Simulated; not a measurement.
## As_C (−1) in a 128-atom cell of C (Fd-3m)

Wanted: the geometry of As_C at charge −1 in C (Fd-3m), and the states that it brings. We take a cell of 128 host atoms with 1 C taken out and 1 As put in.

Main program and level: unnamed code; plane-wave PAW DFT, PBEsol; relaxation and single points of a defect supercell at fixed charge in a uniform background.

### Step 1. Set-up

The cell holds 128 atoms: 127 C and 1 As. Its edges and angles: a = 10.052 Å, b = 10.052 Å, c = 10.052 Å, α = 60.0°, β = 60.0°, γ = 60.0°. It derives from C (space group Fd-3m). Nearest the centre at fractional (0.500, 0.500, 0.500): As85 at 0.00 Å, C86 at 1.54 Å, C54 at 1.54 Å, C78 at 1.54 Å, C84 at 1.54 Å, C53 at 2.51 Å, C55 at 2.51 Å, C83 at 2.51 Å. The cell carries charge −1.

Screening for the image-charge correction: ε∞ = 5.87, ε0 = 5.87, from a response run on this crystal (DFPT, PBEsol) at that run's own cell.

The cell's shortest repeat is 10.1 Å.

The total moment is held at 2 μB.

### Step 2. Relaxing the atoms, PBEsol

Random displacements of about 0.05 Å break the site symmetry at the start, so that the relaxation can reach a distorted minimum if there is one. Forces are taken at one point at (¼, ¼, ¼). The cell holds 1 electron more than the neutral one, with a uniform background that keeps it neutral on the whole. The moment is locked at 2 μB to get this spin state; other moments, where tried, are runs of their own.

Contents of qm1_M2.relax/input.yaml:

```yaml
crystal:
  lattice:
    - [0.0, 7.10752372, 7.10752372]
    - [7.10752372, 0.0, 7.10752372]
    - [7.10752372, 7.10752372, 0.0]
  atoms:
    - { symbol: C, position: [0.0, 0.0, 0.0] }
    - { symbol: C, position: [0.0625, 0.0625, 0.0625] }
[... 19 atom lines left out ...]
    - { symbol: C, position: [0.0625, 0.5625, 0.5625] }
[... 1 atom line left out ...]
    - { symbol: C, position: [0.0625, 0.5625, 0.8125] }
[... 21 atom lines left out ...]
    - { symbol: C, position: [0.3125, 0.3125, 0.5625] }
    - { symbol: C, position: [0.25, 0.25, 0.75] }
    - { symbol: C, position: [0.3125, 0.3125, 0.8125] }
[... 3 atom lines left out ...]
    - { symbol: C, position: [0.3125, 0.5625, 0.3125] }
    - { symbol: C, position: [0.25, 0.5, 0.5] }
    - { symbol: C, position: [0.3125, 0.5625, 0.5625] }
    - { symbol: C, position: [0.25, 0.5, 0.75] }
    - { symbol: C, position: [0.3125, 0.5625, 0.8125] }
[... 2 atom lines left out ...]
    - { symbol: C, position: [0.25, 0.75, 0.25] }
    - { symbol: C, position: [0.3125, 0.8125, 0.3125] }
    - { symbol: C, position: [0.25, 0.75, 0.5] }
    - { symbol: C, position: [0.3125, 0.8125, 0.5625] }
    - { symbol: C, position: [0.25, 0.75, 0.75] }
[... 6 atom lines left out ...]
    - { symbol: C, position: [0.5625, 0.0625, 0.5625] }
[... 1 atom line left out ...]
    - { symbol: C, position: [0.5625, 0.0625, 0.8125] }
[... 3 atom lines left out ...]
    - { symbol: C, position: [0.5625, 0.3125, 0.3125] }
    - { symbol: C, position: [0.5, 0.25, 0.5] }
    - { symbol: C, position: [0.5625, 0.3125, 0.5625] }
    - { symbol: C, position: [0.5, 0.25, 0.75] }
    - { symbol: C, position: [0.5625, 0.3125, 0.8125] }
[... 1 atom line left out ...]
    - { symbol: C, position: [0.5625, 0.5625, 0.0625] }
    - { symbol: C, position: [0.5, 0.5, 0.25] }
    - { symbol: C, position: [0.5625, 0.5625, 0.3125] }
    - { symbol: As, position: [0.5, 0.5, 0.5] }
    - { symbol: C, position: [0.5625, 0.5625, 0.5625] }
    - { symbol: C, position: [0.5, 0.5, 0.75] }
    - { symbol: C, position: [0.5625, 0.5625, 0.8125] }
[... 1 atom line left out ...]
    - { symbol: C, position: [0.5625, 0.8125, 0.0625] }
    - { symbol: C, position: [0.5, 0.75, 0.25] }
    - { symbol: C, position: [0.5625, 0.8125, 0.3125] }
    - { symbol: C, position: [0.5, 0.75, 0.5] }
    - { symbol: C, position: [0.5625, 0.8125, 0.5625] }
[... 7 atom lines left out ...]
    - { symbol: C, position: [0.8125, 0.0625, 0.5625] }
[... 4 atom lines left out ...]
    - { symbol: C, position: [0.75, 0.25, 0.25] }
    - { symbol: C, position: [0.8125, 0.3125, 0.3125] }
    - { symbol: C, position: [0.75, 0.25, 0.5] }
    - { symbol: C, position: [0.8125, 0.3125, 0.5625] }
    - { symbol: C, position: [0.75, 0.25, 0.75] }
[... 2 atom lines left out ...]
    - { symbol: C, position: [0.8125, 0.5625, 0.0625] }
    - { symbol: C, position: [0.75, 0.5, 0.25] }
    - { symbol: C, position: [0.8125, 0.5625, 0.3125] }
    - { symbol: C, position: [0.75, 0.5, 0.5] }
[... 5 atom lines left out ...]
    - { symbol: C, position: [0.75, 0.75, 0.25] }
[... 4 atom lines left out ...]
    - { symbol: C, position: [0.8125, 0.8125, 0.8125] }
  host:
    repeats: [4, 4, 4]
    atoms:
      - { symbol: C, position: [0.0, 0.0, 0.0] }
      - { symbol: C, position: [0.25, 0.25, 0.25] }
total_charge: -1
basis:
  ecutwfc: 420
  xc_grid: 2
hamiltonian:
  xc: pbesol
  pseudopotentials: { kind: paw, paw: { folder: soft_1 }, xc_functional: pbe }
kpoints:
  mp_grid: { grid: [1, 1, 1], shift: [0.25, 0.25, 0.25] }
magnetization:
  spin_polarized: true
  initial_magnetization: 2
  spin_locking: { lock_magnetization: hard }
scf:
  occupations: { method: fixed }
  max_iter: 80
output:
  forces: true
  charged_corrections:
    epsilon: 5.87
    static_epsilon: 5.87
    defect_position: [0.5, 0.5, 0.5]
relax:
  f_tol: 0.02
  max_steps: 80
  random_displacement: { amplitude: 0.05, seed: 2112 }
checkpoint:
  write: "../qm1_M2.relax.run"
  compress: false
  write_wavefunctions: true
  write_every: 100000
```

Command:

```
> dft run input.yaml --threads 4 --pin off --max-ram 7536MiB --backend cpu --events-out ev --progress --plain --runs-dir out
```

Numbers of over 12 decimals in the logs are rounded to 6 here.

Log:

```text
[... repeated set-up lines and file paths are left out, and long positions are rounded to six places ...]
Engine: dft, aarch64-unknown-linux-gnu
Pseudopotentials: kind: paw
Pseudopotential: C, paw, valence charge 4, recommended cutoff 420 eV (normal), soft_1/C.paw
Pseudopotential: As, paw, valence charge 15, recommended cutoff 420 eV (normal), soft_1/As.paw
Functional definition: PBEsol
  exchange = pbesol_x
  correlation = pbesol_c
Crystal: 128 atoms, lattice volume = 718.100 Å³
Basis set: ecut = 420 eV, 14163 PW (Γ), exchange–correlation on 144×144×144 points (8 copies of the dense FFT grid, shifted against one another)
Bands: 391, of which v1, the nominal top of the filled ones, is band 262 counted from 1 (261 counted from 0)
Symmetry: 1 space group operations
k-points: 1
Non-local potential: C, projectors of the file, l = 0: 2, l = 1: 2, l = 2: 1
Non-local potential: As, projectors of the file, l = 0: 2, l = 1: 2, l = 2: 3, l = 3: 1
PAW form: soft (Blöchl's): semilocal exchange-correlation on the pseudo side does not see the compensation charge
PAW frozen core: C, regenerated for the run's functional, and the local potential with it (the file was generated under x = pbe(κ = 0.804, μ = 0.219515), c = pbe(β = 0.066725))
PAW frozen core: As, regenerated for the run's functional, and the local potential with it (the file was generated under x = pbe(κ = 0.804, μ = 0.219515), c = pbe(β = 0.066725))
PAW one-centre angular grid: C, 110 points (default); XC on 64 Gauss nodes
PAW one-centre angular grid: As, 590 points (default); XC on 64 Gauss nodes
Initial density: superposition of atomic densities (chi_scale 0.1, normalization cell)
Starting moments: Σ|m| = 2 μB on 128 of 128 sites
Initial wavefunctions: pseudopotential atomic-orbital guess
Functional: x = pbesol(κ = 0.804, μ = 0.123457), c = pbesol(β = 0.046)
SCF iter   1: F=—  HF=-36134.273637 eV  |F-HF|=—  |Δ(HF+E_count)|=         —  Δρ=7.15e-2 (↑7.09e-2 ↓7.15e-2)  dr2=1.03e2  dr2_m=9.66e-3  M=2.000 μB ∫|m|=2.000 μB  β_m=0.30  ethr=3.10e-3  ⟨swp⟩=4.0  Hψ=2638  notcnv=0  defer=242
preconditioner: auto → Resta (q_TF=auto, 2.589 Å⁻¹)  ε∞=4.3  [insulator: Δε(μ)=0.105 eV  Ē_g=17.261 eV  n_scr=180 (ndim 8)  ℏωp=31.4 eV  f_vac=0.000  ε∞_Penn≈4.3]
spin=Collinear: Resta preconditioning applied to the charge; magnetization (m = ρ↑ − ρ↓) channel mixes plain (no charge-response kernel on spin).
SCF iter   2: F=—  HF=-36115.400445 eV  |F-HF|=—  |Δ(HF+E_count)|=    1.89e1  Δρ=5.17e-2 (↑5.11e-2 ↓5.17e-2)  dr2=5.42e1  dr2_m=6.03e-3  M=2.000 μB ∫|m|=2.000 μB  β_m=0.65  ethr=3.10e-3  ⟨swp⟩=2.0  Hψ=1328  notcnv=0  defer=242
SCF iter   3: F=—  HF=-36094.333438 eV  |F-HF|=—  |Δ(HF+E_count)|=    2.11e1  Δρ=3.99e-3 (↑3.99e-3 ↓3.94e-3)  dr2=2.41e-1  dr2_m=1.86e-3  M=2.000 μB ∫|m|=2.013 μB  β_m=0.75  ethr=3.10e-3  ⟨swp⟩=3.0  Hψ=1089  notcnv=0  defer=249
SCF iter   4: F=—  HF=-36094.446395 eV  |F-HF|=—  |Δ(HF+E_count)|=   1.13e-1  Δρ=1.38e-3 (↑1.38e-3 ↓1.37e-3)  dr2=2.94e-2  dr2_m=6.30e-5  M=2.000 μB ∫|m|=2.017 μB  β_m=0.82  ethr=4.60e-5  ⟨swp⟩=4.0  Hψ=1321  notcnv=0  defer=254
SCF iter   5: F=—  HF=-36094.461283 eV  |F-HF|=—  |Δ(HF+E_count)|=   1.49e-2  Δρ=2.33e-4 (↑2.33e-4 ↓2.26e-4)  dr2=1.35e-3  dr2_m=4.56e-6  M=2.000 μB ∫|m|=2.019 μB  β_m=0.82  ethr=5.62e-6  ⟨swp⟩=3.0  Hψ=1070  notcnv=0  defer=254
SCF iter   6: F=—  HF=-36094.461009 eV  |F-HF|=—  |Δ(HF+E_count)|=   2.73e-4  Δρ=7.74e-5 (↑7.74e-5 ↓6.40e-5)  dr2=1.38e-4  dr2_m=2.96e-6  M=2.000 μB ∫|m|=2.019 μB  β_m=0.87  ethr=2.57e-7  ⟨swp⟩=2.5  Hψ=1070  notcnv=0  defer=254
SCF iter   7: F=—  HF=-36094.461041 eV  |F-HF|=—  |Δ(HF+E_count)|=   3.14e-5  Δρ=2.32e-5 (↑2.32e-5 ↓2.14e-5)  dr2=1.30e-5  dr2_m=6.33e-8  M=2.000 μB ∫|m|=2.019 μB  β_m=0.84  ethr=2.63e-8  ⟨swp⟩=2.5  Hψ=1066  notcnv=0  defer=254
SCF iter   8: F=-36094.461040 eV  HF=-36094.461040 eV  |F-HF|=4.42e-7  |Δ(HF+E_count)|=   8.64e-7  Δρ=4.72e-6 (↑4.72e-6 ↓4.71e-6)  dr2=5.10e-7  dr2_m=3.82e-9  M=2.000 μB ∫|m|=2.019 μB  ethr=1.91e-9  ⟨swp⟩=3.5  Hψ=1839  notcnv=0
SCF 1 converged in 8 iterations: F = -36094.461040 eV  dr2 = 5.10e-7
  greatest PAW one-centre occupation: 1.000 electrons in one spin orbital (limit 2), on the As atom at site 84 (counted from 0), in its partial waves of l = 2
relax step   1: F+E_penalty+E_count = -36094.46103958 eV  Δ(F+E_penalty+E_count) = +0.000e0 eV  max|allowed force component| = 1.266e1 eV/Å  Δτ_max = 0.0000 Å  (8 SCF iters, dr2 threshold 1.00e-5 eV, accepted)
[... the SCF cycles and remarks between the steps are left out from here to the last step ...]
relax step   2: F+E_penalty+E_count = -36104.78695501 eV  Δ(F+E_penalty+E_count) = -1.033e1 eV  max|allowed force component| = 5.073e0 eV/Å  Δτ_max = 0.1377 Å  (6 SCF iters, dr2 threshold 1.00e-4 eV, accepted)
relax step   3: F+E_penalty+E_count = -36106.95902561 eV  Δ(F+E_penalty+E_count) = -2.172e0 eV  max|allowed force component| = 8.777e-1 eV/Å  Δτ_max = 0.1428 Å  (8 SCF iters, dr2 threshold 1.00e-4 eV, accepted)
relax step   4: F+E_penalty+E_count = -36107.04741026 eV  Δ(F+E_penalty+E_count) = -8.838e-2 eV  max|allowed force component| = 4.716e-1 eV/Å  Δτ_max = 0.0537 Å  (6 SCF iters, dr2 threshold 4.81e-5 eV, accepted)
relax step   5: F+E_penalty+E_count = -36107.08506373 eV  Δ(F+E_penalty+E_count) = -3.765e-2 eV  max|allowed force component| = 1.607e-1 eV/Å  Δτ_max = 0.0207 Å  (5 SCF iters, dr2 threshold 1.39e-5 eV, accepted)
relax step   6: F+E_penalty+E_count = -36107.08831791 eV  Δ(F+E_penalty+E_count) = -3.254e-3 eV  max|allowed force component| = 1.048e-1 eV/Å  Δτ_max = 0.0065 Å  (5 SCF iters, dr2 threshold 3.00e-6 eV, accepted)
relax step   7: F+E_penalty+E_count = -36107.08872961 eV  Δ(F+E_penalty+E_count) = -4.117e-4 eV  max|allowed force component| = 5.712e-2 eV/Å  Δτ_max = 0.0024 Å  (5 SCF iters, dr2 threshold 1.27e-6 eV, accepted)
relax step   8: F+E_penalty+E_count = -36107.08901180 eV  Δ(F+E_penalty+E_count) = -2.822e-4 eV  max|allowed force component| = 3.854e-2 eV/Å  Δτ_max = 0.0027 Å  (5 SCF iters, dr2 threshold 9.69e-7 eV, accepted)
relax step   9: F+E_penalty+E_count = -36107.08934846 eV  Δ(F+E_penalty+E_count) = -3.367e-4 eV  max|allowed force component| = 2.722e-2 eV/Å  Δτ_max = 0.0052 Å  (6 SCF iters, dr2 threshold 4.41e-7 eV, accepted)
relax step  10: F+E_penalty+E_count = -36107.08944321 eV  Δ(F+E_penalty+E_count) = -9.474e-5 eV  max|allowed force component| = 3.053e-2 eV/Å  Δτ_max = 0.0017 Å  (5 SCF iters, accepted)
relax step  11: F+E_penalty+E_count = -36107.08945961 eV  Δ(F+E_penalty+E_count) = -1.641e-5 eV  max|allowed force component| = 9.907e-3 eV/Å  Δτ_max = 0.0011 Å  (4 SCF iters, dr2 threshold 4.65e-7 eV, accepted)
relax step  12: F+E_penalty+E_count = -36107.08945962 eV  Δ(F+E_penalty+E_count) = -3.412e-9 eV  max|allowed force component| = 9.901e-3 eV/Å  Δτ_max = 0.0000 Å  (3 SCF iters, accepted)
relax step  13: F+E_penalty+E_count = -36107.08947311 eV  Δ(F+E_penalty+E_count) = -1.350e-5 eV  max|allowed force component| = 5.882e-3 eV/Å  Δτ_max = 0.0005 Å  (5 SCF iters, accepted)
SCF iter   1: F=—  HF=-36107.089477 eV  |F-HF|=—  |Δ(HF+E_count)|=         —  Δρ=1.37e-5 (↑1.37e-5 ↓1.33e-5)  dr2=3.85e-6  dr2_m=3.61e-8  M=2.000 μB ∫|m|=2.025 μB  β_m=0.30  ethr=1.07e-8  ⟨swp⟩=4.5  Hψ=1427  notcnv=0  defer=248
SCF iter   2: F=—  HF=-36107.089476 eV  |F-HF|=—  |Δ(HF+E_count)|=   6.56e-7  Δρ=9.26e-6 (↑9.26e-6 ↓9.02e-6)  dr2=1.51e-6  dr2_m=1.87e-8  M=2.000 μB ∫|m|=2.025 μB  β_m=0.56  ethr=7.35e-10  ⟨swp⟩=1.5  Hψ=799  notcnv=0  defer=248
iter 3 did not close the SCF: its close was put off for a magnetic moment that had not settled (scf_convergence_deferred on its scf_iter line)
SCF iter   3: F=-36107.089475 eV  HF=-36107.089475 eV  |F-HF|=1.79e-8  |Δ(HF+E_count)|=   4.54e-7  Δρ=1.66e-6 (↑1.66e-6 ↓1.53e-6)  dr2=4.23e-8  dr2_m=1.34e-9  M=2.000 μB ∫|m|=2.025 μB  β_m=0.63  ethr=1.91e-11  ⟨swp⟩=2.5  Hψ=2226  notcnv=0
SCF iter   4: F=-36107.089475 eV  HF=-36107.089475 eV  |F-HF|=8.00e-10  |Δ(HF+E_count)|=   8.03e-9  Δρ=3.87e-7 (↑3.87e-7 ↓3.27e-7)  dr2=2.60e-9  dr2_m=1.22e-10  M=2.000 μB ∫|m|=2.025 μB  ethr=8.07e-12  ⟨swp⟩=1.0  Hψ=1848  notcnv=0
SCF 14 converged in 4 iterations: F = -36107.089475 eV  dr2 = 2.60e-9
relax step  14: F+E_penalty+E_count = -36107.08947538 eV  Δ(F+E_penalty+E_count) = -2.271e-6 eV  max|allowed force component| = 3.315e-3 eV/Å  Δτ_max = 0.0002 Å  (4 SCF iters, accepted)
NSCF: frozen V_eff on 1 k-points
the band table was solved once a step of the walk had ended and its energy, with any forces and stress, was formed, with the checks that follow a solve (3692 applications of the Hamiltonian). They found nothing against the state; [...]
SCF converged after 4 iterations
Magnetization: 2.0000 μB (263.0000 up, 261.0000 down)
Absolute magnetization: 2.0266 μB (∫|ρ↑−ρ↓|, with the PAW one-centre terms)
Spin contamination: 0.0006 ħ² per cell (⟨S²⟩ above its minimum at these occupations)
Per-site moments (μB) at R_I (Å): [(0.00274242, 0.633140), (0.00367901, 0.634302), (0.003058, 0.632945), [... 125 left out ...]
Free energy (F): -36107.089475 eV
Harris-Foulkes:  -36107.089475 eV  (|F-HF|=8.00e-10)
Internal energy: -36107.089475 eV  (E = F + TS)
E sigma→0 (E₀):  -36107.089475 eV
Fermi energy:    18.093980 (↑ 18.093980, ↓ 13.607872) eV
--- Per-component energies (eV) ---
  E_band       = 2209.399260
  E_kinetic    = 11621.886998
  E_local      = -8989.595872  (includes V_loc(G=0)·N_el)
  E_nonlocal   = 2538.975466
  E_hartree    = 2866.108781
  E_xc         = -6127.311960
  E_vxc        = -7580.153919  (∫ρ·V_xc dr)
  E_paw        = -14180.525533  (= ΣΔE_a)
  E_vpaw       = -1113.933687  (= ΣTr[D̂ρ^β])
  E_aug_tail   = 0.002586  (compensation charges beyond the density's cutoff)
  E_ewald      = -23840.276132
  E_core_change = 3.646192  (= ΣΔE_core)
  E_smearing   = -0.000000  (= −TS)
  E_closure    = -0.000000  (closes the sum)
  E_deformation_potential = -22.092026  (in the stress; not in F)
  Σ components = -36107.089475   (vs F -36107.089475, Δ=0.00e0)
--- Forces (eV/Å), atoms counted from 1 ---
  atom   1  C      0.00031313    -0.00017442    -0.00020730
  atom   2  C      0.00050105     0.00011445    -0.00009997
  [... 50 atoms left out ...]
  atom  53  C      0.00001378    -0.00005885     0.00027926
  atom  54  C     -0.00038968     0.00011167     0.00226171
  atom  55  C     -0.00006027     0.00020608    -0.00008189
  [... 5 atoms left out ...]
  atom  61  C     -0.00016594    -0.00010271     0.00019205
  [... 16 atoms left out ...]
  atom  78  C     -0.00106193     0.00022440     0.00088857
  atom  79  C      0.00006898     0.00031930    -0.00022696
  [... 4 atoms left out ...]
  atom  84  C     -0.00077630    -0.00031855     0.00123124
  atom  85  As     0.00331463     0.00146299    -0.00247656
  atom  86  C     -0.00131135    -0.00126707     0.00078334
  atom  87  C      0.00053772     0.00065561    -0.00015300
  [... 41 atoms left out ...]
  max |Σ_I F_I| component: 1.91e-5 eV/Å
--- Charged-cell corrections in eV (Makov–Payne, q = -1.000 e, ε = 5.870) ---
  F (periodic)     = -36107.089475  (uncorrected; the corrections below are reported, never added to it)
  E_corr1          = +0.395605  (monopole, q²α_M/2εL)
  F Makov-Payne    = -36106.693870  (F + E_corr1; no measured alignment; for a localised charge, not one spread in a band: unchecked)
  no potential alignment in this run, which stands beside a crystal: run the host's input off dft write-host-input, and read the two finished runs by dft place-levels (neither reads a slab, a wire or a sheet, whose cell leaves a vacuum)
--- Band table (eV) ---
  k-point 0 ↑: bands = ["-22.2284", "-22.2251", "-22.2047", "-22.1577", [... 383 left out ...] "24.6899", "24.7042", "24.7080", "24.7249"]
  k-point 0 ↓: bands = ["-22.2088", "-22.1931", "-22.1523", "-22.1305", [... 383 left out ...] "24.7338", "24.7349", "24.7420", "24.7547"]
--- Relaxed structure (14 steps of the walk, 14 accepted, 0 SCFs on fresh bases) ---
  F+E_penalty+E_count = -36107.08947538 eV   max|allowed force component| = 3.315e-3 eV/Å
  atoms:
    - { symbol: C, position: [-0.000562, -0.000178, 0.000418] }
    - { symbol: C, position: [0.062121, 0.062506, 0.062729] }
    [... 50 atoms left out ...]
    - { symbol: C, position: [0.242739, 0.501973, 0.500948] }
    - { symbol: C, position: [0.281192, 0.574965, 0.572524] }
    - { symbol: C, position: [0.242198, 0.502180, 0.754408] }
    [... 5 atoms left out ...]
    - { symbol: C, position: [0.241902, 0.755342, 0.501274] }
    [... 16 atoms left out ...]
    - { symbol: C, position: [0.574576, 0.281585, 0.572524] }
    - { symbol: C, position: [0.501788, 0.242590, 0.754408] }
    [... 4 atoms left out ...]
    - { symbol: C, position: [0.572286, 0.572680, 0.284055] }
    - { symbol: As, position: [0.495779, 0.496159, 0.501521] }
    - { symbol: C, position: [0.569944, 0.570333, 0.570575] }
    - { symbol: C, position: [0.499792, 0.500182, 0.753806] }
    [... 41 atoms left out ...]
```

Run time: 6.8 min. Hardware: 4 threads of Arm Neoverse V1, shared host; peak memory 3.4 GiB; 27 min of CPU time.

Step by step:

```csv
step,energy less that of the first step (eV),largest force component (eV/Å)
1,0.0000,12.6582
2,-10.3259,5.0734
3,-12.4980,0.8777
4,-12.5864,0.4716
5,-12.6240,0.1607
6,-12.6273,0.1048
7,-12.6277,0.0571
8,-12.6280,0.0385
9,-12.6283,0.0272
10,-12.6284,0.0305
11,-12.6284,0.0099
12,-12.6284,0.0099
13,-12.6284,0.0059
14,-12.6284,0.0033
```

The atoms that moved most (Å, from the sites as typed, ahead of the random displacement, the mean shift of all atoms taken out):

```csv
atom,dx,dy,dz,length
C54,0.159,-0.149,-0.130,0.254
C78,-0.149,0.159,-0.130,0.254
C84,-0.131,-0.131,0.146,0.235
C86,0.112,0.112,0.112,0.194
C109,-0.047,0.046,-0.016,0.068
C61,0.046,-0.047,-0.016,0.067
C55,0.046,-0.022,-0.036,0.063
C79,-0.022,0.046,-0.036,0.063
```

The largest force component ends at 0.0033 eV/Å, within the tolerance of 0.02 eV/Å. The energy fell by 12.63 eV, counted from the randomly displaced start.

Neighbours of As85 at the end:

```csv
atom,distance (Å)
C78,1.762
C54,1.763
C86,1.784
C84,1.786
C77,2.518
C53,2.518
C83,2.535
C79,2.546
C55,2.546
C87,2.577
C109,2.579
C61,2.579
C115,2.595
C91,2.595
```

(Part 1 of 2 ends here.)

[Logs are printed without paths, hosts, clocks, repeated set-up lines and the standing remarks that a program may print on its own settings, such as how far it seeks lower states.]

[Hosts, paths, dates, database ids (printed as entryN), source tags and the programs' standing remarks are cut or masked in the printed files.]

[A defect's name tells the site on which it was built; relaxed atoms can leave that site.]

[For some hosts the program warned that the k-mesh of the response run may be too coarse for force constants and the static dielectric constant; such warnings are not shown here.]
